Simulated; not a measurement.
**Where V_Na-V_Cl puts its levels in the gap of NaCl (Fm-3m)**

Aim: at which Fermi levels does V_Na-V_Cl in NaCl (Fm-3m) change its charge? The model is a cell of 54 host atoms with 1 Na and 1 Cl taken out.

Method: place-levels on PBEsol runs: charge-transition levels and formation energies with image-charge correction and potential alignment at the atomic sites; PAW set soft_1.

## 1. Set-up

The cell holds 52 atoms: 26 Na and 26 Cl. Its edges and angles: a = 11.883 Å, b = 11.883 Å, c = 11.883 Å, α = 60.0°, β = 60.0°, γ = 60.0°. It derives from NaCl (space group Fm-3m). Nearest the centre at fractional (0.583, 0.583, 0.417): Na32 at 3.13 Å, Na44 at 3.13 Å, Na34 at 3.13 Å, Cl31 at 3.13 Å, Na46 at 3.13 Å, Cl43 at 3.13 Å, Cl33 at 3.13 Å, Cl45 at 3.13 Å.

As a file:

```xyz
52
Lattice="0.0000 8.4029 8.4029 8.4029 0.0000 8.4029 8.4029 8.4029 0.0000" Properties=species:S:1:pos:R:3 pbc="T T T"
Na    0.0000    0.0000    0.0000
Cl    2.8010    2.8010    2.8010
Na    2.8010    2.8010    0.0000
Cl    5.6019    5.6019    2.8010
Na    5.6019    5.6019    0.0000
Cl    8.4029    8.4029    2.8010
Na    2.8010    0.0000    2.8010
Cl    5.6019    2.8010    5.6019
Na    5.6019    2.8010    2.8010
Cl    8.4029    5.6019    5.6019
Na    8.4029    5.6019    2.8010
Cl   11.2038    8.4029    5.6019
Na    5.6019    0.0000    5.6019
Cl    8.4029    2.8010    8.4029
Na    8.4029    2.8010    5.6019
Cl   11.2038    5.6019    8.4029
Na   11.2038    5.6019    5.6019
Cl   14.0048    8.4029    8.4029
Na    0.0000    2.8010    2.8010
Cl    2.8010    5.6019    5.6019
Na    2.8010    5.6019    2.8010
Cl    5.6019    8.4029    5.6019
Na    5.6019    8.4029    2.8010
Cl    8.4029   11.2038    5.6019
Na    2.8010    2.8010    5.6019
Cl    5.6019    5.6019    8.4029
Na    5.6019    5.6019    5.6019
Na    8.4029    8.4029    5.6019
Cl   11.2038   11.2038    8.4029
Na    5.6019    2.8010    8.4029
Cl    8.4029    5.6019   11.2038
Na    8.4029    5.6019    8.4029
Cl   11.2038    8.4029   11.2038
Na   11.2038    8.4029    8.4029
Cl   14.0048   11.2038   11.2038
Na    0.0000    5.6019    5.6019
Cl    2.8010    8.4029    8.4029
Na    2.8010    8.4029    5.6019
Cl    5.6019   11.2038    8.4029
Na    5.6019   11.2038    5.6019
Cl    8.4029   14.0048    8.4029
Na    2.8010    5.6019    8.4029
Cl    5.6019    8.4029   11.2038
Na    5.6019    8.4029    8.4029
Cl    8.4029   11.2038   11.2038
Na    8.4029   11.2038    8.4029
Cl   11.2038   14.0048   11.2038
Na    5.6019    5.6019   11.2038
Cl    8.4029    8.4029   14.0048
Cl   11.2038   11.2038   14.0048
Na   11.2038   11.2038   11.2038
Cl   14.0048   14.0048   14.0048
```

The host's dielectric constants go in as inputs: 2.56 for the electrons alone, 6.02 with the ions, from a response run on this crystal (DFPT, PBEsol) at that run's own cell.

The cell's shortest repeat is 11.9 Å.

## 2. Charge states

Levels follow from differences of total energies between charge states, each relaxed by itself.

Each atom starts 0.05 Å or so off its site in a random direction: a symmetric start keeps its symmetry, and would miss off-centre moves and Jahn–Teller distortions. Forces are taken at one point at (¼, ¼, ¼). The cell holds 1 electron more than the neutral one, with a uniform background that keeps it neutral on the whole. The electron count is odd, so at least one spin is unpaired; this run locks the moment at 1 μB.

The sampling was tested on the host first: at the k-points planned (1x1x1 shifted 0.25 0.25 0.25) its energy lies 0.005 eV an atom from the dense-mesh value, under the bound of 0.02 eV set for this test; that bounds the host's error, not the defect's.

One state's input; the others differ in charge, spin, start and seed, and in occupations where the table says so.

qm1_M1.relax/input.yaml reads:

```yaml
crystal:
  lattice:
    - [0.0, 2.80096063, 2.80096063]
    - [2.80096063, 0.0, 2.80096063]
    - [2.80096063, 2.80096063, 0.0]
  atoms:
    - { symbol: Na, position: [0.0, 0.0, 0.0] }
    - { symbol: Cl, position: [0.5, 0.5, 0.5] }
  supercell: [3, 3, 3]
  defects: [{ vacancy: 50 }, { vacancy: 27 }]
total_charge: -1
basis:
  ecutwfc: 420
  xc_grid: 2
hamiltonian:
  xc: pbesol
  pseudopotentials: { kind: paw, paw: { folder: soft_1 }, xc_functional: pbe }
kpoints:
  mp_grid: { grid: [1, 1, 1], shift: [0.25, 0.25, 0.25] }
magnetization:
  spin_polarized: true
  initial_magnetization: 1
  spin_locking: { lock_magnetization: hard }
scf:
  occupations: { method: fixed }
  max_iter: 100
output:
  forces: true
  charged_corrections:
    epsilon: 2.56
    static_epsilon: 6.02
    defect_position: [0.583333, 0.583333, 0.416667]
relax:
  f_tol: 0.02
  max_steps: 80
  random_displacement: { amplitude: 0.05, seed: 603 }
checkpoint:
  write: "../qm1_M1.relax.run"
  compress: false
  write_wavefunctions: true
  write_every: 100000
```

Command:

```
$ dft run input.yaml --threads 4 --pin off --max-ram 7536MiB --backend cpu --events-out ev --progress --plain --runs-dir out
```

The relaxed structure is kept and the sampling changed to a 2×2×2 shifted mesh.

The run of this state that the levels use, under PBEsol:

qm1_M1.point/input.yaml reads:

```yaml
crystal:
  checkpoint: "../qm1_M1.relax.run"
  host: checkpoint
total_charge: -1
basis:
  ecutwfc: 420
  xc_grid: 2
hamiltonian:
  xc: pbesol
  pseudopotentials: { kind: paw, paw: { folder: soft_1 }, xc_functional: pbe }
kpoints:
  mp_grid: { grid: [2, 2, 2], shift: [0.5, 0.5, 0.5] }
magnetization:
  spin_polarized: true
  initial_magnetization: 1
  spin_locking: { lock_magnetization: hard }
scf:
  occupations: { method: fermi_dirac, width: 0.01 }
  max_iter: 100
output:
  forces: true
  eigenvalues: true
  charged_corrections:
    epsilon: 2.56
    static_epsilon: 6.02
    defect_position: [0.583333, 0.583333, 0.416667]
  eigenstates: { localisation: true }
  populations: true
  efg: {}
checkpoint:
  read: "../qm1_M1.relax.run"
  write: "../qm1_M1.point.run"
  compress: false
  write_wavefunctions: false
  write_every: 100000
```

Relaxations under PBEsol at one point at (¼, ¼, ¼); times on 4 threads of Arm Neoverse V2, shared host:

```
charge  moment (μB)  occupations        outcome  steps  largest displacement against the far atoms (Å)     time
    −1            1        fixed      converged      4                                            0.12     99 s
     0            0        fixed      converged      4                                            0.23     53 s
     0            2        fixed  not converged      -                                               -  2.8 min
     0            2  fermi-dirac      converged      4                                            0.11    3 min
    +1            1        fixed  not converged      -                                               -    3 min
    +1            1  fermi-dirac      converged      5                                            0.21  3.7 min
```

Single points under PBEsol at a 2×2×2 shifted mesh; times on 4 threads of Arm Neoverse V2, shared host:

```
charge  moment (μB)  occupations    outcome     time
    −1            1  fermi-dirac  converged  3.1 min
     0            0  fermi-dirac  converged     85 s
     0            2  fermi-dirac  converged  5.1 min
    +1            1  fermi-dirac  converged  4.1 min
```

Distances (Å) from the ideal centre to the nearest atoms after relaxation with PBEsol:

```
charge  moment (μB)       1.       2.       3.       4.       5.       6.
    −1            1  Na 3.08  Na 3.09  Na 3.09  Na 3.09  Cl 3.21  Cl 3.22
     0            0  Cl 3.21  Cl 3.21  Cl 3.22  Cl 3.22  Na 3.30  Na 3.30
     0            2  Na 3.07  Na 3.08  Na 3.08  Na 3.09  Cl 3.19  Cl 3.19
    +1            1  Cl 3.20  Cl 3.20  Cl 3.20  Cl 3.21  Na 3.29  Na 3.30
```

## 3. Levels against the band edges, PBEsol

A charged cell interacts with its images and the background, and its potential has another zero than the host's. place-levels removes the first by a point-charge model, screened by the static dielectric constant since the ions have relaxed around the charge, and the second by comparing potentials at atoms far from the defect.

The host is a run of the defect-free crystal in the same cutoffs, grids and k-points, so that basis and sampling errors cancel in part in the differences. Its band edges come from a run of the primitive cell that searches the zone for them. Chemical potentials are energies per atom of Na (bcc) and Cl (Cl2 molecule), run with the same functional and cutoff.

levels.point.yaml reads:

```yaml
host:
  run: host.point.run
  levels_from: { run: edges.point.run }
states: [qm1_M1.point.run, q0.point.run, q0_M2.point.run, qp1_M1.point.run]
geometry_from:
  qm1_M1.point.run: qm1_M1.relax.run
  q0.point.run: q0.relax.run
  q0_M2.point.run: q0_M2.relax_smeared.run
  qp1_M1.point.run: qp1_M1.relax_smeared.run
chemical_potentials:
  Na:
    energy: -1475.868459
    dataset: <sha256 of the dataset>
  Cl:
    energy: -1060.712045
    dataset: "<sha256 of the dataset>"
epsilon: 2.56
static_epsilon: 6.02
vertical:
  - { from: qm1_M1.point.run, to: qm1_M1.point_neutral.run }
  - { from: qp1_M1.point.run, to: qp1_M1.point_neutral.run }
```

Command:

```
$ dft place-levels levels.point.yaml -- --threads 4 --pin off --max-ram 7536MiB
```

Numbers of over 12 decimals in the logs are rounded to 6 here.

The program printed:

```text
[... repeated set-up lines and file paths are left out, and long positions are rounded to six places ...]
(+1/0) 0.000 eV above the valence edge (-0.144 eV without the band-filling correction), 5.013 eV under the conduction edge
(0/-1) 4.888 eV above the valence edge, 0.125 eV under the conduction edge
formation energy of charge +1: +4.898 eV with the Fermi level at the valence edge
formation energy of charge 0: +4.898 eV with the Fermi level at the valence edge
formation energy of charge -1: +9.786 eV with the Fermi level at the valence edge
vertical -1 to 0: no energy, since no alignment is typed
  the change from vertical[0].from (qm1_M1.point.run) to vertical[0].to (qm1_M1.point_neutral.run): by its potential at epsilon 2.56 it stands at 0.478 0.477 0.523, with an rms radius of about 1.2 Å (0.7 0.7 0.7 Å across the planes of the cell's vectors); [...]
vertical +1 to 0: no energy, since no alignment is typed
  the change from vertical[1].from (qp1_M1.point.run) to vertical[1].to (qp1_M1.point_neutral.run): by its potential at epsilon 2.56 it stands at 0.807 0.808 0.209, with an rms radius of about 4.1 Å (2.4 2.4 2.4 Å across the planes of the cell's vectors); [...]
  edges by pbesol of host.levels_from (edges.point.run), its mesh sampled to repeats of 35.65 Å (the valence edge +0.020 eV and the conduction edge -0.243 eV from those of the host's own run), gap 5.013 eV; the host is sampled to repeats of 23.77 Å
  the defect's cells are sampled to repeats of 23.77 Å, like sampling
  charge +1: -66047.2895 eV with its correction of -0.078 eV, at epsilon 6.02, aligned at sites: -0.4041 eV, mean over 10 atomic sites at or beyond 5.94 Å from the defect at [0.5833, 0.5833, 0.4167], with +0.000000 for the charge's moments and without [...]
  states[3] (qp1_M1.point.run): levels filled in part (TS 0.009 eV): its energy is of no whole electron's
  charge 0: +0.000 eV for its dipole among its images, +0.970 omitted
  charge -1: -66040.2601 eV with its correction of +0.601 eV, at epsilon 6.02, aligned at sites: -0.2746 eV, mean over 10 atomic sites at or beyond 5.94 Å from the defect at [0.5833, 0.5833, 0.4167], with +0.000000 for the charge's moments and without [...]
  charge 0: states[2] (q0_M2.point.run) stands 4.565 eV higher, with a moment of 2.00 μB against 0.00
  states[2] (q0_M2.point.run): levels filled in part (TS 0.009 eV): its energy is of no whole electron's
  of states[3] (qp1_M1.point.run): it parts from the run at its places by a charge that spreads by about 2.4 Å along one vector (1.7 Å or more is wide), by its potential at epsilon 2.56, taken for that of held ions (one typed too small widens it), where the [...]
  of states[1] (q0.point.run): its alignment with the host at atomic sites is doubtful: the cell is too small to show whether the defect's potential has decayed: take a larger one; [...]
  of states[0] (qm1_M1.point.run): its alignment with the host at atomic sites is doubtful: the cell is too small to show whether the defect's potential has decayed: take a larger one; [...]
  of states[2] (q0_M2.point.run): its alignment with the host at atomic sites is doubtful: the cell is too small to show whether the defect's potential has decayed: take a larger one; [...]
  vertical[1].from (qp1_M1.point.run): levels filled in part (TS 0.009 eV): its energy is of no whole electron's
  of vertical[1].from (qp1_M1.point.run): it parts from the run at its places by a charge that spreads by about 2.4 Å along one vector (1.7 Å or more is wide), by its potential at epsilon 2.56, taken for that of held ions (one typed too small widens it), [...]
```

Run time: 0.39 s. Hardware: 4 threads of Arm Neoverse V2, shared host.

Levels between the charges placed, in eV above the valence top:

```
        gap (eV)  (+1/0)  (0/−1)
PBEsol      5.01    0.00    4.89
```

Corrections by state:

```
charge  moment (μB)  image terms and alignment (eV)  band filling (eV)  ε used  over the lowest of its charge, as the program ranks them, band filling apart (eV)
    +1          1.0                          -0.078             -0.144    6.02                                                                              0.000
     0          0.0                           0.000                  -       -                                                                              0.000
    −1          1.0                           0.601                  -    6.02                                                                              0.000
     0          2.0                           0.000                  -       -                                                                              4.565
```

The charged structures listed were also run neutral, and place-levels reads from each pair, by the potential or the spins, how wide the charge is by which they differ; that can be the carrier of either run.

```
charge  rms radius (Å)  spread where it is widest against the cell (Å)  wide from (Å)  reading
    +1             4.1                                            2.41           1.68     wide
    −1             1.2                                            0.67           1.68   narrow
```

The neutral runs of these pairs need not share the spin of the lowest neutral state, and very wide values only mean spread over the cell.

From the program's caveats on the states, each cut to its opening words:

- charge +1 (1 μB): it parts from the run at its places by a charge that spreads by about 2.4 Å along one vector (1.7 Å or more is wide), by its potential at epsilon 2.56, taken [...]
- charge +1 (1 μB): a band-filling correction moves a carrier to the host's band edge, which changes its energy by -0.144 eV
- charge +1 (1 μB), 0, −1 (1 μB), 0 (2 μB): its alignment with the host at atomic sites is doubtful: the cell is too small to show whether the defect's potential has decayed: take a larger one
- charge +1 (1 μB): the far atoms show a dipole or second moment of the defect's charge, for which the correction takes or leaves out 0.302 eV: further moments aren't read, and [...]
- charge 0: the far atoms show a dipole or second moment of the defect's charge, for which the correction takes or leaves out 0.97 eV: further moments aren't read, and the [...]
- charge −1 (1 μB): the far atoms show a dipole or second moment of the defect's charge, for which the correction takes or leaves out 0.21 eV: further moments aren't read, and the [...]
- charge 0 (2 μB): its moments are held at its close (magnetization.spin_locking), by a field of 2.254 eV a Bohr magneton, and its energy and levels are of the state that this [...]

Chemical potentials of the elements' reference phases, run alike. Formation energy by charge state (elemental references; gap 5.01 eV):

```
charge  at valence top (eV)  at conduction bottom (eV)  correction included (eV)
    +1                 4.90                       9.91                     -0.22
     0                 4.90                       4.90                      0.00
    −1                 9.79                       4.77                      0.60
```

```csv
Fermi level (eV),lowest formation energy (eV)
0.00,4.90
0.46,4.90
0.91,4.90
1.37,4.90
1.82,4.90
2.28,4.90
2.74,4.90
3.19,4.90
3.65,4.90
4.10,4.90
4.56,4.90
5.01,4.77
```

## 4. Summary of results

| Property | Result |
| --- | --- |
| gap of the host | 5.01 eV (PBEsol) |
| level (plus 1/0) | 0.00 eV above the valence top (-0.14 eV above the valence top without the band-filling term) |
| level (0/minus 1) | 4.89 eV above the valence top |
| lowest of the charges placed, just above the valence top (0.02 eV) | 0 |
| lowest of the charges placed, just below the conduction bottom (0.02 eV) | −1 |
| lowest formation energy at mid-gap of the charges run, elemental references | 4.90 eV |

**Reading.** Of the charges placed (−1, 0 and +1), the lowest changes at 4.89 eV (0/−1) above the valence top, in a gap of 5.01 eV. (0/−1) lies nearer to a band edge than the share of the finite-size correction in it (0.60 eV), and that correction holds for a localised charge alone. (0/−1) lies 0.12 eV from a band edge, less than the doubt on such levels. Charges below −1 were not placed, so these runs say nothing of levels that involve them. States placed: +1 at 1 μB; 0 at 0 μB and 2 μB; −1 at 1 μB. Other spin states or structures, where not listed, weren't placed. The program finds carriers beyond a band edge of the host and adds a band-filling term at charge +1 (-0.14 eV); steps to such a charge show no bound level, and a defect level inside a band would be read the same way. The program doubts the alignment of potentials for at least one state, a sign that the cell is small. Keep in mind: PBEsol makes the gap too small and tends to spread out bound carriers; where a gas molecule sets a chemical potential or the host's formation energy, its binding is uncorrected.

[Logs are printed without paths, hosts, clocks, repeated set-up lines and the standing remarks that a program may print on its own settings, such as how far it seeks lower states.]

[Hosts, paths, dates, database ids (printed as entryN), source tags and the programs' standing remarks are cut or masked in the printed files.]

[Where a table of states has a column of steps, it counts the stored structures, which are thinned; the runs took as many ionic steps or more.]

[A defect's name tells the site on which it was built; relaxed atoms can leave that site.]

[For some hosts the program warned that the k-mesh of the response run may be too coarse for force constants and the static dielectric constant; such warnings are not shown here.]
